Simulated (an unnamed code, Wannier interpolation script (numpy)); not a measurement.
# TiAu: cost and accuracy of the Hall conductivities, part 3 of 3

Aim: repeat the whole chain for TiAu with tighter settings, and see what each step buys.

unnamed code; PBEsol, plane waves, spinors with spin–orbit coupling; Wannier interpolation.

So far. Step 8 (Self-consistent run, the unnamed code): The run ends ferromagnetic, in the typed pattern. Step 8 (Self-consistent run, the unnamed code): Against the run before, the free energy moves by -16 meV an atom.

### 10. Berry-phase sums

Level of this step: Wannier interpolation of PBEsol plane-wave DFT on spinors with spin-orbit coupling, norm-conserving fully relativistic potentials; rigid bands, intrinsic parts; majority spin along the axis (Wannier interpolation script (numpy)).

The script again builds its own model from the overlaps and sums it.

File berry.in:

```
seed = w
model = projections
fermi_energy = 17.23449
temperature = 300
threads = 2
electrons = 15
moments = 0.000 0.000 0.652  -0.000 0.000 0.090
meshes = 15 15 15  35 35 35  55 55 55
reduce_mesh = true
outer_window = 8.29 54.23
frozen_window = 8.29 21.23
subspace_iterations = 15
spread_steps = 150
start = atomic
broadening = 0.1
plane = -0.5 -0.0 -0.5  1 0 0  0 0 1
plane_points = 61
node_window = 0.2
node_mesh = 14
tight_binding_limit = true
bands_file = bands.tsv
path = 0 0 0  0 0.5 0  0.5 0.5 0  0 0 0  0.5 0.5 0.5  0 0.5 0
check_window = 1.5
```

The run is started by

```
$ python berry.py berry.in
```

What it wrote:

```text
Wannier interpolation of Berry-phase quantities

 bands 86, functions 36, k-points 125 (5 5 5), neighbours 6
 states in the outer window: 64 to 69; frozen: 22 to 24
 subspace: Omega_I = 29.1729 A^2 after 15 iterations; least singular value of the projections 6.23e-02; spread descent 48 steps; share on the trial orbitals 0.9878
 total spread 47.4492 A^2
   n      centre (A)                     spread (A^2)
   1    1.6270    1.6270    1.6270     1.6252
   2    1.6270    1.6270    1.6270     1.6251
   3    1.6270    1.6270    1.6270     2.1077
   4    1.6270    1.6270    1.6270     2.1704
   5    1.6270    1.6270    1.6270     2.1075
   6    1.6270    1.6270    1.6270     2.1701
[...]
sums are averaged over 16 operations of the point group (8 with time reversal)
 Fermi level of the model for 15 electrons at 300 K: 17.2252 eV (-9 meV from the typed one)

 bands on the path within 1.5 eV of the Fermi level: miss against the run's own, r.m.s. 9.6 meV, largest 40 meV (902 levels)
 model ready after 19 s

 anomalous Hall conductivity at the Fermi level (S/cm)
   mesh            T = 0: yz          zx          xy    |  T: yz          zx          xy       seconds   points summed
   15   15   15          0.0         0.0      -567.1  |         0.0         0.0      -676.0       5.5      3375
   35   35   35          0.0         0.0      -555.6  |         0.0         0.0      -676.6       8.6      5000
   55   55   55          0.0         0.0      -676.3  |         0.0         0.0      -637.5      25.4     15750
 mesh 15 15 15: spin Hall z:xy x:yz y:zx     589.2     347.8     295.6; orbital    3263.6    2989.2    2956.5; Nernst   0.000   0.000  -1.170
 mesh 35 35 35: spin Hall z:xy x:yz y:zx     566.4     353.0     293.2; orbital    3230.9    3059.4    2903.4; Nernst   0.000   0.000  -1.371
 mesh 55 55 55: spin Hall z:xy x:yz y:zx     561.4     345.9     289.3; orbital    3216.3    2983.4    2848.4; Nernst   0.000   0.000  -1.489
 without the off-diagonal position elements, mesh 35 35 35, at T:         0.0         0.0      -682.0
 largest part removed by the averaging on the shifted mesh 15 15 15 (noise of model and mesh): ahc 63, shc 23, ohc 71

 at the Fermi level, T = 300 K: states below 15.001, density of states 2.165 /eV a cell
 anomalous Nernst conductivity yz zx xy (A/(m K)):     0.000     0.000    -1.489
 plasma energies xx yy zz (eV):    3.884    3.884    3.951
 spin moment of the model (muB):    0.000    0.000    0.964
 orbital moment about the atoms (muB):   0.0000   0.0000   0.0509
 spin Hall conductivity ((hbar/e) S/cm); rows current, columns field
   x         0.0        0.0        0.0
             0.0        0.0      345.9
             0.0     -289.3        0.0
   y         0.0        0.0     -345.9
             0.0        0.0        0.0
           289.3        0.0        0.0
   z         0.0      561.4        0.0
          -561.4        0.0        0.0
             0.0        0.0        0.0
 orbital (atom-centred) Hall conductivity ((hbar/e) S/cm); rows current, columns field
   x         0.0        0.0        0.0
             0.0        0.0     2983.4
             0.0    -2848.4        0.0
   y         0.0        0.0    -2983.4
             0.0        0.0        0.0
          2848.4        0.0        0.0
   z         0.0     3216.3        0.0
         -3216.3        0.0        0.0
             0.0        0.0        0.0
[...]
curvature map on 61 x 61 points: largest |Omega| x y z (A^2)       73.5        0.0       75.8

 touching points of neighbouring bands within 0.2 eV: 40 found (11 s; the search isn't exhaustive)
    k (fractional)              lower band  E-EF (eV)  Chern number
   0.0000   0.0000   0.0057       13      -0.031 line or unresolved
   0.5000   0.0000  -0.4961       15       0.053 line or unresolved
   0.0000   0.5000  -0.4961       15       0.053 line or unresolved
   0.2227   0.2227   0.2200       13      -0.077       -1
   0.5000   0.0000   0.0180       17       0.075 line or unresolved
   0.0000   0.5000   0.0180       17       0.075 line or unresolved
   0.5000  -0.0675  -0.1234       16       0.093 line or unresolved
  -0.0675   0.5000  -0.1234       16       0.093 line or unresolved
   0.0000   0.0000  -0.0057       13      -0.031 line or unresolved
   0.0000  -0.2724  -0.2728       14      -0.087 line or unresolved
  -0.2724   0.0000  -0.2728       14      -0.087 line or unresolved
  -0.2227  -0.2227   0.2200       13      -0.077       -1
  -0.2227   0.2227   0.2200       13      -0.077       -1
   0.2227  -0.2227   0.2200       13      -0.077       -1
   0.2227   0.2227  -0.2200       13      -0.077       +1
  -0.2227  -0.2227  -0.2200       13      -0.077       +1
   0.3024   0.0000   0.3024       15      -0.056 line or unresolved
   0.0000   0.3024   0.3024       15      -0.056 line or unresolved
   0.2447  -0.2148  -0.2133       13      -0.089       -1
  -0.2148   0.2447  -0.2133       13      -0.089       -1
   0.0194  -0.3470  -0.5000       15       0.141 line or unresolved
  -0.3470   0.0194  -0.5000       15       0.141 line or unresolved
   0.0000  -0.2671   0.3132       14      -0.180 line or unresolved
  -0.2671   0.0000   0.3132       14      -0.180 line or unresolved
   0.0000   0.5000  -0.3501       15       0.146 line or unresolved
   0.5000   0.0000  -0.3501       15       0.146 line or unresolved
   0.0000   0.3141  -0.2664       14      -0.184 line or unresolved
   0.3141   0.0000  -0.2664       14      -0.184 line or unresolved
   0.2963   0.3104   0.0000       14      -0.167 line or unresolved
  -0.2599  -0.2645   0.0000       15       0.041 line or unresolved
  -0.2677  -0.2480   0.0000       15       0.058 line or unresolved
   0.2128  -0.2624   0.0000       15       0.150 line or unresolved
  -0.2624   0.2128   0.0000       15       0.150 line or unresolved
  -0.2647   0.2594   0.0000       15       0.041 line or unresolved
   0.2594  -0.2647   0.0000       15       0.041 line or unresolved
   0.2265   0.1605   0.5000       15      -0.084 line or unresolved
   0.1605   0.2265   0.5000       15      -0.084 line or unresolved
  -0.5000   0.0000   0.3501       15       0.146 line or unresolved
   0.0000  -0.5000   0.3501       15       0.146 line or unresolved
  -0.5000   0.0675   0.1234       16       0.093 line or unresolved

 done after 83 s
```

Run time: 83 s. Hardware: 2 threads of Arm Neoverse V1, shared host; peak memory 0.57 GiB.

The model follows the run's bands within 1.5 eV of the Fermi energy to 9.6 meV r.m.s. and 40 meV at worst, inside the 50 and 400 meV that were set as limits.

On the meshes from coarse to fine the Hall conductivity along the spin axis at 300 K reads -676, -677 and -637 S/cm. The last step changes it by about 6 %.

On the meshes from coarse to fine the spin Hall component z:xy at 300 K reads 589, 566 and 561 (hbar/e) S/cm. The last step changes it by under 1 %, so at the Fermi energy the sum has settled for this model.

### 11. The runs together

```tsv
run	Hall conductivity along the spin axis (S/cm)	spin Hall conductivity ((hbar/e) S/cm)	miss along the path near the Fermi energy, r.m.s. (eV)	core-minutes
800 eV, SCF 5×5×5, Wannier 4×4×4	-757	597	0.0115	8.9
910 eV, SCF 7×7×7, Wannier 4×4×4	-622	538	0.0126	13
1140 eV, SCF 8×8×8, Wannier 5×5×5	-638	561	0.00962	18
```

The runs together. The anomalous Hall conductivity by shift of the Fermi energy, zero at the neutral filling:

```tsv
shift of the Fermi energy (eV)	800 eV, SCF 5×5×5, Wannier 4×4×4 (S/cm)	910 eV, SCF 7×7×7, Wannier 4×4×4 (S/cm)	1140 eV, SCF 8×8×8, Wannier 5×5×5 (S/cm)
-1.50	197	316	306
-1.40	112	209	176
-1.35	88.2	167	135
-1.25	53.4	107	78.8
-1.20	39.2	83.3	57.5
-1.10	16.7	47.3	23.5
-1.00	0.2	28.3	2.9
-0.95	-4.4	23.5	-5
-0.85	3.9	45.8	-12.6
-0.75	39.2	95.5	-5.5
-0.70	71.7	160	34.5
-0.60	194	221	204
-0.55	195	268	254
-0.45	294	335	381
-0.35	365	404	474
-0.30	412	464	474
-0.20	442	424	376
-0.10	-119	-667	-546
-0.05	-640	-750	-736
0.00	-757	-622	-638
0.05	-638	-460	-522
0.10	-517	-250	-358
0.20	-182	287	93.7
0.30	107	455	322
0.35	332	474	367
0.45	592	553	412
0.55	685	409	316
0.60	449	253	191
0.70	130	118	7.1
0.75	38.5	85.7	50.1
0.85	159	-35.2	-25.6
0.95	370	48.9	85.2
1.00	489	75.4	161
1.10	367	431	530
1.20	411	319	408
1.25	306	373	368
1.35	226	130	327
1.40	223	-7.5	520
1.50	157	354	370
```

### 12. Summary of results

```json
{"Hall conductivity along the spin axis, 800 eV, SCF 5×5×5, Wannier 4×4×4": "-757 S/cm, in doubt", "Hall conductivity along the spin axis, 910 eV, SCF 7×7×7, Wannier 4×4×4": "-622 S/cm, in doubt", "Hall conductivity along the spin axis, 1140 eV, SCF 8×8×8, Wannier 5×5×5": "-638 S/cm"}
```

What this shows: From the first to the last of the runs compared the Hall conductivity along the spin axis goes from -757 to -638 S/cm, at 2.1 times the cost; the last two runs differ by about 16, less than the last mesh step of their own sums (186), so at the Fermi energy no effect of these settings is shown. In doubt for 800 eV, SCF 5×5×5, Wannier 4×4×4: the Hall value (not converged in the mesh). In doubt for 910 eV, SCF 7×7×7, Wannier 4×4×4: the Hall value (not converged in the mesh). The key l_leaves_out is set in some of the runs alone, so the orbital Hall values in their logs rest on different operators. The spin Hall value goes 597 → 538 → 561. Even the last cutoff lies under the one recommended for the potentials. The net moment goes 0.79 → 1.09 → 1.00 μB, and the miss along the path 11 → 13 → 9.6 meV. Only the intrinsic part is computed; wherever there are carriers, scattering adds side-jump and skew parts of either sign. The typed magnetic state was kept; it was not shown to be the lowest, and a real sample may order otherwise.

[Logs and program files are shortened in this print: banners, set-up blocks, solver, clock and traceback lines can be left out without a mark of their own.]

[Logs are printed without paths, hosts, clocks, repeated set-up lines and the standing remarks that a program may print on its own settings, such as how far it seeks lower states.]

[Hosts, paths, dates, database ids (printed as entryN), source tags and the programs' standing remarks are cut or masked in the printed files.]

[Where a cell is said to come from a database of computed structures, the database is the Materials Project.]

[Lattice constants of own cells that a recipe calls measured were typed without a cited source.]
